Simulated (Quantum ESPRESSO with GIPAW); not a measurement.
# P3N5: NMR parameters from first principles

Wanted: NMR shieldings for each site of P3N5.

Method: DFT, PBEsol, plane-wave PAW (pslibrary 1.0.0 recipes), scalar-relativistic, GIPAW; a patched development version of the program, in Quantum ESPRESSO with GIPAW 8.0dev (patched build).

## Step 1: Set-up

It takes space group C2/c (No. 15, monoclinic). Conventional cell: a = 8.112 Å, b = 5.850 Å, c = 9.164 Å, α = 90.00°, β = 115.76°, γ = 90.00°. Nearest to P lie 4 N at 1.57 to 1.67 Å. Nearest to P lie 4 N at 1.55 to 1.71 Å. N has 2 P at 1.55 Å nearest. Nearest to N lie 2 P at 1.57 Å. Nearest to N lie 3 P at 1.67 to 1.71 Å. Farther neighbours and most contacts between anions are not listed.

The cell is a computed entry of the Materials Project; it need not be the form that is stable at ambient conditions.

This structure had its atoms relaxed beforehand (DFT, PBEsol, plane-wave PAW (pslibrary 1.0.0 recipes), Quantum ESPRESSO with GIPAW), starting from the database entry, since shieldings follow bond lengths closely.

## Step 2: Ground state

First the ground state. The response equations take the occupied wavefunctions as exact, so conv_thr is set much tighter than for an energy. No empty states are asked for: the response is solved without them. The mesh has a spacing of 0.35 Å⁻¹ at most. The PAW files were made with ld1.x from the pslibrary 1.0.0 recipes, with GIPAW reconstruction switched on.

scf.in reads:

```
&control
  calculation = 'scf'
  prefix = 'x'
  outdir = './tmp/'
  pseudo_dir = './'
/
&system
  ibrav = 0
  nat = 16
  ntyp = 2
  ecutwfc = 55
  ecutrho = 340
  nbnd = 40
/
&electrons
  conv_thr = 1.0d-10
  mixing_beta = 0.7
  electron_maxstep = 100
/
ATOMIC_SPECIES
  P 30.974 P.pbesol-n-kjpaw_psl.1.0.0-gipaw.UPF
  N 14.007 N.pbesol-n-kjpaw_psl.1.0.0-gipaw.UPF
CELL_PARAMETERS angstrom
  4.05607446 -2.92518408 0.00000000
  4.05607446 2.92518408 0.00000000
  -3.98225822 0.00000000 8.25309305
ATOMIC_POSITIONS crystal
  P 0.51999057 0.48000943 0.25000000
  P 0.66100401 0.06733183 0.44295310
  P 0.06733183 0.66100401 0.94295310
  P 0.33899599 0.93266817 0.55704690
  P 0.93266817 0.33899599 0.05704690
  P 0.48000943 0.51999057 0.75000000
  N -0.00000000 -0.00000000 0.50000000
  N 0.77965164 0.49669420 0.19744542
  N 0.49814160 0.21472173 0.59807270
  N -0.00000000 0.00000000 0.00000000
  N 0.50330580 0.22034836 0.30255458
  N 0.22034836 0.50330580 0.80255458
  N 0.50185840 0.78527827 0.40192730
  N 0.78527827 0.50185840 0.90192730
  N 0.49669420 0.77965164 0.69744542
  N 0.21472173 0.49814160 0.09807270
K_POINTS automatic
  4 4 3 0 0 0
```

Launch:

```sh
$ mpirun -np 4 pw.x -nk 4 -in scf.in > scf.out
```

The log of the run:

```text
[...]
as large as its charge; the limit is 4.5
     Functions over the limit replaced by smooth ones with the moment of the charge, as mend_augmentation asks: 2
     This moves results (see INPUT_PW). Waves and levels in the save fit builds from 8.0dev_s219 on
     using ibrav=0 with symmetry is DISCOURAGED, use correct ibrav instead

     bravais-lattice index     =            0
     lattice parameter (alat)  =       9.4502  a.u.
     unit-cell volume          =    1321.6074 (a.u.)^3
     number of atoms/cell      =           16
     number of atomic types    =            2
     number of electrons       =        80.00
     number of Kohn-Sham states=           40
     kinetic-energy cutoff     =      55.0000  Ry
     charge density cutoff     =     340.0000  Ry
     scf convergence threshold =      1.0E-10
     mixing beta               =       0.7000
     number of iterations used =            8  plain     mixing
     Exchange-correlation= SLA-PW-PSX-PSC
                           (   1   4  10   8   0   0   0)
[...]
P                 5.00    30.97400     P ( 1.00)
     N                 5.00    14.00700     N ( 1.00)

      4 Sym. Ops., with inversion, found ( 2 have fractional translation)
[...]
number of k points=    17
[...]
Dense  grid:   140009 G-vectors     FFT dimensions: (  60,  60, 108)

     Smooth grid:    72817 G-vectors     FFT dimensions: (  45,  45,  90)

     Check: negative core charge=   -0.000005

     Initial potential from superposition of free atoms

     starting charge      79.9990, renormalised to      80.0000
     Starting wfcs are   64 randomized atomic wfcs

     Self-consistent Calculation

     iteration #  1     ecut=    55.00 Ry     beta= 0.70
     Davidson diagonalization with overlap
     ethr =  1.00E-02,  avg # of iterations =  2.8

     total energy              =    -602.72788017 Ry
     estimated scf accuracy    <       4.32867042 Ry

     iteration #  2     ecut=    55.00 Ry     beta= 0.70
     Davidson diagonalization with overlap
     ethr =  5.41E-03,  avg # of iterations =  3.0

     total energy              =    -604.25221589 Ry
     estimated scf accuracy    <       2.09159835 Ry

     iteration #  3     ecut=    55.00 Ry     beta= 0.70
     Davidson diagonalization with overlap
     ethr =  2.61E-03,  avg # of iterations =  2.0

     total energy              =    -604.50914504 Ry
     estimated scf accuracy    <       0.08329900 Ry

[...]
total energy              =    -604.55455702 Ry
[...]
iteration # 16     ecut=    55.00 Ry     beta= 0.70
     Davidson diagonalization with overlap
     ethr =  6.28E-13,  avg # of iterations =  2.0

     total energy              =    -604.55455702 Ry
     estimated scf accuracy    <          1.3E-10 Ry

     iteration # 17     ecut=    55.00 Ry     beta= 0.70
     Davidson diagonalization with overlap
     ethr =  1.66E-13,  avg # of iterations =  3.4

     End of self-consistent calculation
     [one-electron energies left out]

!    total energy              =    -604.55455702 Ry
     total all-electron energy =     -5189.899836 Ry
     estimated scf accuracy    <          1.8E-12 Ry

     The total energy is the sum of the following terms:
     one-electron contribution =     -98.80962917 Ry
     hartree contribution      =      93.50266486 Ry
     xc contribution           =     -85.34166260 Ry
     ewald contribution        =    -192.87458303 Ry
     one-center paw contrib.   =    -321.03134707 Ry

     convergence has been achieved in  17 iterations
[...]
JOB DONE.
```

It took 2 min on 4 MPI ranks of Arm Neoverse V1, shared host; peak memory 1.2 GiB; 7.9 min of CPU time.

It converged in 17 cycles to an estimated accuracy of 2e-12 Ry, on 17 irreducible k-points.

## Step 3: Magnetic response

A uniform field breaks periodicity, so gipaw.x applies it as a wave of small q and takes the limit. It solves for the first-order states, builds the induced current and gets the field at each nucleus by Biot–Savart; the PAW spheres add what the smooth waves miss near the nuclei. pawproj makes the reconstruction use the PAW data sets' own projectors.

nmr.in reads:

```
&inputgipaw
  job = 'nmr'
  prefix = 'x'
  tmp_dir = './tmp/'
  restart_mode = 'from_scratch'
  verbosity = 'low'
  q_gipaw = 0.01
  spline_ps = .true.
  conv_threshold = 1.0d-11
  use_nmr_macroscopic_shape = .false.
  pawproj(1) = .true.
  pawproj(2) = .true.
/
```

Launch:

```sh
$ mpirun -np 4 gipaw.x -in nmr.in > nmr.out
```

The log of the run:

```text
[banner, memory and clock lines left out]
[a note of our patched build left out]

     Parallelizing q-star over 1 images

     IMPORTANT: XC functional enforced from input :
     Exchange-correlation= PBESOL
                           (   1   4  10   8   0   0   0)
     Any further DFT definition will be discarded
     Please, verify this is what you really want

     In N.pbesol-n-kjpaw_psl.1.0.0-gipaw.UPF the largest augmentation function (projectors 1 and 4, L = 1) is 9.4 times
     as large as its charge; the limit is 4.5
     Functions over the limit replaced by smooth ones with the moment of the charge, as in the saved run: 2

     Check: negative core charge=   -0.000005
[...]
alpha_pv=     41.2041 eV

     spline_ps is .false., expect some extrapolation errors

     q-space interpolation up to    66.00 Rydberg

     GIPAW job: nmr
     NMR macroscopic correction: no
[...]
Computing the magnetic susceptibility     isolve=0    ethr=  0.1000E-10
     Starting from scratch
     k-point #    1 of    17      pool #  1    cpu time:       1.7
[...]
End of magnetic susceptibility calculation

     f-sum rule (1st term):
           -79.8932         -0.0000          0.0177
            -0.0000        -79.8376         -0.0000
             0.0173         -0.0000        -79.8220

     f-sum rule (2nd term):
            -1.5694          0.0000         -0.0177
            -0.0000         -1.6162         -0.0000
            -0.0173          0.0000         -1.6222

     f-sum rule (should be   -81.4411):
           -81.4626         -0.0000         -0.0001
            -0.0000        -81.4539         -0.0000
             0.0000         -0.0000        -81.4442

[... susceptibilities left out ...]
     Contributions to the NMR chemical shifts: -------------------------------

     Macroscopic shape contribution in ppm:                    0.00
             0.0000          0.0000          0.0000
             0.0000          0.0000          0.0000
             0.0000          0.0000          0.0000

     Core contribution in ppm:

     Atom  1  P   pos: (  0.611999 -0.023386  0.412585)  core sigma:         907.87
     Atom  2  P   pos: (  0.238006 -0.347261  0.731023)  core sigma:         907.87
     Atom  3  P   pos: ( -0.160153  0.347261  1.556193)  core sigma:         907.87
     Atom  4  P   pos: (  0.587833  0.347261  0.919317)  core sigma:         907.87
     Atom  5  P   pos: (  0.985991 -0.347261  0.094147)  core sigma:         907.87
     Atom  6  P   pos: (  0.213840  0.023386  1.237755)  core sigma:         907.87
     Atom  7  N   pos: ( -0.398159  0.000000  0.825170)  core sigma:         235.22
     Atom  8  N   pos: (  0.877987 -0.165513  0.325852)  core sigma:         235.22
     Atom  9  N   pos: (  0.101932 -0.165783  0.987023)  core sigma:         235.22
     Atom 10  N   pos: (  0.000000  0.000000  0.000000)  core sigma:         235.22
     Atom 11  N   pos: (  0.346011 -0.165513  0.499318)  core sigma:         235.22
     Atom 12  N   pos: ( -0.052148  0.165513  1.324488)  core sigma:         235.22
     Atom 13  N   pos: (  0.723907  0.165783  0.663317)  core sigma:         235.22
     Atom 14  N   pos: (  0.325748 -0.165783  1.488487)  core sigma:         235.22
     Atom 15  N   pos: (  0.479828  0.165513  1.151022)  core sigma:         235.22
     Atom 16  N   pos: (  0.500091  0.165783  0.161853)  core sigma:         235.22

     Bare contribution in ppm:

     Atom  1  P   pos: (  0.611999 -0.023386  0.412585)  bare sigma:         -41.11
[...]
Atom  2  P   pos: (  0.238006 -0.347261  0.731023)  bare sigma:         -38.10
[...]
Atom  3  P   pos: ( -0.160153  0.347261  1.556193)  bare sigma:         -38.10
[...]
Atom  4  P   pos: (  0.587833  0.347261  0.919317)  bare sigma:         -38.10
[...]
Atom  5  P   pos: (  0.985991 -0.347261  0.094147)  bare sigma:         -38.10
[...]
Atom  6  P   pos: (  0.213840  0.023386  1.237755)  bare sigma:         -41.11
[...]
Atom  7  N   pos: ( -0.398159  0.000000  0.825170)  bare sigma:          14.82
[...]
Atom  8  N   pos: (  0.877987 -0.165513  0.325852)  bare sigma:           8.48
[...]
Atom  9  N   pos: (  0.101932 -0.165783  0.987023)  bare sigma:         -11.57
[...]
Atom 10  N   pos: (  0.000000  0.000000  0.000000)  bare sigma:          14.82
[...]
Atom 11  N   pos: (  0.346011 -0.165513  0.499318)  bare sigma:           8.48
[...]
Atom 12  N   pos: ( -0.052148  0.165513  1.324488)  bare sigma:           8.48
[...]
Atom 13  N   pos: (  0.723907  0.165783  0.663317)  bare sigma:         -11.57
[...]
Atom 14  N   pos: (  0.325748 -0.165783  1.488487)  bare sigma:         -11.57
[...]
Atom 15  N   pos: (  0.479828  0.165513  1.151022)  bare sigma:           8.48
[...]
Atom 16  N   pos: (  0.500091  0.165783  0.161853)  bare sigma:         -11.57
[...]
Diamagnetic contribution in ppm:

     Atom  1  P   pos: (  0.611999 -0.023386  0.412585)  dia sigma:          -2.03
[...]
Atom  3  P   pos: ( -0.160153  0.347261  1.556193)  para_oo sigma:          -5.16
[...]
Atom  4  P   pos: (  0.587833  0.347261  0.919317)  para_oo sigma:          -5.16
[...]
Atom  5  P   pos: (  0.985991 -0.347261  0.094147)  para_oo sigma:          -5.16
[...]
Atom  6  P   pos: (  0.213840  0.023386  1.237755)  para_oo sigma:          -5.05
[...]
Atom  7  N   pos: ( -0.398159  0.000000  0.825170)  para_oo sigma:          -3.03
[...]
Atom  8  N   pos: (  0.877987 -0.165513  0.325852)  para_oo sigma:          -2.84
[...]
Atom  9  N   pos: (  0.101932 -0.165783  0.987023)  para_oo sigma:          -1.98
[...]
Atom 10  N   pos: (  0.000000  0.000000  0.000000)  para_oo sigma:          -3.03
[...]
Atom 11  N   pos: (  0.346011 -0.165513  0.499318)  para_oo sigma:          -2.84
[...]
Atom 12  N   pos: ( -0.052148  0.165513  1.324488)  para_oo sigma:          -2.84
[...]
Atom 13  N   pos: (  0.723907  0.165783  0.663317)  para_oo sigma:          -1.98
[...]
Atom 14  N   pos: (  0.325748 -0.165783  1.488487)  para_oo sigma:          -1.98
[...]
Atom 15  N   pos: (  0.479828  0.165513  1.151022)  para_oo sigma:          -2.84
[...]
Atom 16  N   pos: (  0.500091  0.165783  0.161853)  para_oo sigma:          -1.98
[...]
Paramagnetic US L_R Q_R contribution in ppm:

     Atom  1  P   pos: (  0.611999 -0.023386  0.412585)  para_lq sigma:          41.68
[...]
Atom  2  P   pos: (  0.238006 -0.347261  0.731023)  para_lq sigma:          43.66
[...]
Atom  3  P   pos: ( -0.160153  0.347261  1.556193)  para_lq sigma:          43.66
[...]
Atom  4  P   pos: (  0.587833  0.347261  0.919317)  para_lq sigma:          43.66
[...]
Atom  5  P   pos: (  0.985991 -0.347261  0.094147)  para_lq sigma:          43.66
[...]
Atom  6  P   pos: (  0.213840  0.023386  1.237755)  para_lq sigma:          41.68
[...]
Atom  7  N   pos: ( -0.398159  0.000000  0.825170)  para_lq sigma:         -50.94
[...]
Atom  8  N   pos: (  0.877987 -0.165513  0.325852)  para_lq sigma:         -50.35
[...]
Atom  9  N   pos: (  0.101932 -0.165783  0.987023)  para_lq sigma:         -50.50
[...]
Atom 10  N   pos: (  0.000000  0.000000  0.000000)  para_lq sigma:         -50.94
[...]
Atom 11  N   pos: (  0.346011 -0.165513  0.499318)  para_lq sigma:         -50.35
[...]
Atom 12  N   pos: ( -0.052148  0.165513  1.324488)  para_lq sigma:         -50.35
[...]
Atom 13  N   pos: (  0.723907  0.165783  0.663317)  para_lq sigma:         -50.50
[...]
Atom 14  N   pos: (  0.325748 -0.165783  1.488487)  para_lq sigma:         -50.50
[...]
Atom 15  N   pos: (  0.479828  0.165513  1.151022)  para_lq sigma:         -50.35
[...]
Atom 16  N   pos: (  0.500091  0.165783  0.161853)  para_lq sigma:         -50.50
[...]
Total NMR chemical shifts in ppm: ---------------------------------------
     (adopting the Simpson convention for anisotropy and asymmetry)-----------

     Atom  1  P   pos: (  0.611999 -0.023386  0.412585)  Total sigma:         332.22
           346.9860          0.0000        -16.5378
            -0.0000        355.4448         -0.0000
           -66.3296         -0.0000        294.2200

     P       1    anisotropy:    -91.10    eta:    0.2351
[...]
Atom  2  P   pos: (  0.238006 -0.347261  0.731023)  Total sigma:         345.09
           287.4123         12.3646        -13.5148
           -21.1478        410.3463       -104.1608
            24.3208        -93.0325        337.5030

     P       2    anisotropy:    201.27    eta:    0.1398
[...]
Atom  3  P   pos: ( -0.160153  0.347261  1.556193)  Total sigma:         345.09
[... its tensor is left out ...]
     Atom  4  P   pos: (  0.587833  0.347261  0.919317)  Total sigma:         345.09
[... its tensor is left out ...]
     Atom  5  P   pos: (  0.985991 -0.347261  0.094147)  Total sigma:         345.09
[... its tensor is left out ...]
     Atom  6  P   pos: (  0.213840  0.023386  1.237755)  Total sigma:         332.22
[... its tensor is left out ...]
     Atom  7  N   pos: ( -0.398159  0.000000  0.825170)  Total sigma:         134.74
           110.2412         16.5445         -6.3380
            15.4240        151.2620        -36.5814
            -0.6187        -48.8061        142.7241

     N       7    anisotropy:     86.44    eta:    0.2860
[...]
Atom  8  N   pos: (  0.877987 -0.165513  0.325852)  Total sigma:         118.49
           106.8489         11.2932          7.0269
            19.3138        131.4913         18.1643
             8.4279         18.2505        117.1171

     N       8    anisotropy:     48.04    eta:    0.1905
[...]
Atom  9  N   pos: (  0.101932 -0.165783  0.987023)  Total sigma:          74.42
            77.7622          1.6816         -0.0869
             2.7769         71.2076         13.5334
             3.4843         14.7515         74.2779

     N       9    anisotropy:    -23.87    eta:    0.6733
[...]
Atom 10  N   pos: (  0.000000  0.000000  0.000000)  Total sigma:         134.74
[... its tensor is left out ...]
     Atom 11  N   pos: (  0.346011 -0.165513  0.499318)  Total sigma:         118.49
[... its tensor is left out ...]
     Atom 12  N   pos: ( -0.052148  0.165513  1.324488)  Total sigma:         118.49
[... its tensor is left out ...]
     Atom 13  N   pos: (  0.723907  0.165783  0.663317)  Total sigma:          74.42
[... its tensor is left out ...]
     Atom 14  N   pos: (  0.325748 -0.165783  1.488487)  Total sigma:          74.42
[... its tensor is left out ...]
     Atom 15  N   pos: (  0.479828  0.165513  1.151022)  Total sigma:         118.49
[... its tensor is left out ...]
     Atom 16  N   pos: (  0.500091  0.165783  0.161853)  Total sigma:          74.42
[... its tensor is left out ...]
```

Run time: 21 min. Hardware: 4 MPI ranks; peak memory 0.7 GiB; 85 min of CPU time.

The f-sum rule is met to 0.021 of 81.4 (0.03 %). Converged shieldings require that this miss be small, but a small miss does not prove them. This build smooths some augmentation functions of the files as it reads them, which, it says, moves results; by how much was not measured here.

From the symmetric part of each tensor, with principal values σ11 ≤ σ22 ≤ σ33: σ_iso is their mean, the span is σ33 − σ11 and the skew 3(σ_iso − σ22)/span. (gipaw.x prints an anisotropy in another convention.)

```csv
site,atom no.,atoms in cell,σ_iso (ppm),span (ppm),skew
P(1),1,2,332.2,98.2,-0.71
P(2),2,4,345.1,210.6,0.82
N(1),7,2,134.7,94.7,0.65
N(2),8,4,118.5,51.1,0.76
N(3),9,4,74.4,29.2,-0.27
```

The macroscopic shape term is switched off. For a spherical sample the valence susceptibility of this run would add about 8 ppm to every site, a rough estimate, since the susceptibility converges slowly and lacks part of the PAW terms. Differences within the crystal don't depend on it, but shieldings of different compounds can't be compared to better than a few ppm without it.

In this run the largest span is that of P(2) (site symmetry 1), with principal values 268.6, 287.4 and 479.3 ppm.

## Step 4: Sites, surroundings and shifts

Covalently bonded atoms count as neighbours within 1.18 times the sum of their radii. Otherwise a cation's neighbours lie within 1.2 times its shortest bond (1.3 for large cations, each anion's radius taken off where they differ), and an anion's are the cations that count it.

| site | atom no. | atoms in cell | surroundings | bonds (Å) | σ_iso (ppm) |
| --- | --- | --- | --- | --- | --- |
| P(1) | 1 | 2 | PN4 | 1.57 to 1.67 | 332.2 |
| P(2) | 2 | 4 | PN4 | 1.55 to 1.71 | 345.1 |
| N(1) | 7 | 2 | bound to P2 | 1.549 | 134.7 |
| N(2) | 8 | 4 | bound to P2 | 1.569 | 118.5 |
| N(3) | 9 | 4 | bound to P3 | 1.67 to 1.71 | 74.4 |

The 2 P sites spread over 12.9 ppm in shielding, from P(1) (least shielded) to P(2). By surroundings the N shieldings are 3-coordinate: 74.4; 2-coordinate: 118.5 to 134.7 ppm.

Simulated spectrum: 31P MAS at 10 kHz, 16.4 T (282.9 MHz), lines broadened by 1.2 ppm; the axis counts ppm from the isotropic position of P(2), as −Δσ; rigid lattice, with dipolar and J couplings left out. Its lines over 1.5 % of the strongest:

```csv
offset (ppm),area
106.0,0.06
83.6,0.06
70.7,0.38
48.2,0.16
35.3,1.00
12.9,0.92
0.0,0.50
-22.5,0.26
-35.3,0.23
-57.8,0.02
-70.7,0.44
-106.0,0.17
-141.4,0.07
```

Spinning sidebands lie 35.3 ppm apart.

At this broadening the 2 isotropic lines are resolved.

Simulated spectrum: 15N static powder, 14.1 T (60.9 MHz), lines broadened by 2.7 ppm; the axis counts ppm from the isotropic position of N(1), as −Δσ; rigid lattice, with dipolar and J couplings left out.

offset (ppm), intensity and a bar:
```
     92.3       0.00 
     87.2       0.00 
     82.0       0.01 
     76.9       0.12 ####
     72.1       0.42 ############
     66.9       0.50 ###############
     61.8       0.66 ####################
     57.8       1.00 ##############################
     57.0       0.97 #############################
     51.9       0.61 ##################
     46.7       0.22 #######
     42.0       0.02 #
     36.8       0.14 ####
     31.7       0.76 #######################
     29.3       0.94 ############################
     26.5       0.74 ######################
     21.8       0.62 ##################
     16.6       0.49 ###############
     11.5       0.40 ############
      6.7       0.36 ###########
      1.6       0.32 ##########
     -3.6       0.30 #########
     -8.3       0.28 ########
    -13.5       0.25 ########
    -18.6       0.08 ##
    -23.8       0.07 ##
    -28.5       0.06 ##
    -33.7       0.06 ##
    -38.8       0.06 ##
    -43.6       0.06 ##
    -48.7       0.05 ##
    -53.9       0.05 ##
    -58.6       0.01 
    -63.8       0.00 
    -68.9       0.00 
    -73.7       0.00
```

Most prominent maxima (ppm: height): 57.8: 1.00, 29.3: 0.94.

## Step 5: What came out

* 31P shielding without shape term: 332.2, 345.1 ppm
* 15N shielding without shape term: 74.4, 118.5, 134.7 ppm

31P has 2 sites, in the ratio 1:2: P(1) (PN4) at a shielding of 332.2 and P(2) (PN4) at a shielding of 345.1 ppm, shape term left out. A shift needs a reference, δ = σ_ref − σ, fixed on measured compounds; for 31P of this kind at this level too few were at hand, or they scattered too widely about a line, so none is given. No sound run at another cutoff or mesh is at hand, so convergence rests on the f-sum rule and on experience with these files. This build of gipaw.x prints that it is not audited and that its numbers are no references by themselves. It also reports spline_ps as false although the input sets it; why was not traced.

[Banner, clock, file and message-heading lines were taken out of the pw.x and gipaw.x logs.]

[Logs are printed without paths, hosts, clocks, repeated set-up lines and the standing remarks that a program may print on its own settings, such as how far it seeks lower states.]

[Hosts, paths, dates, database ids (printed as entryN), source tags and the programs' standing remarks are cut or masked in the printed files.]

[Where no reference line passes its bar on scatter, no shift is given, so a measured shift of this compound may stand uncompared.]
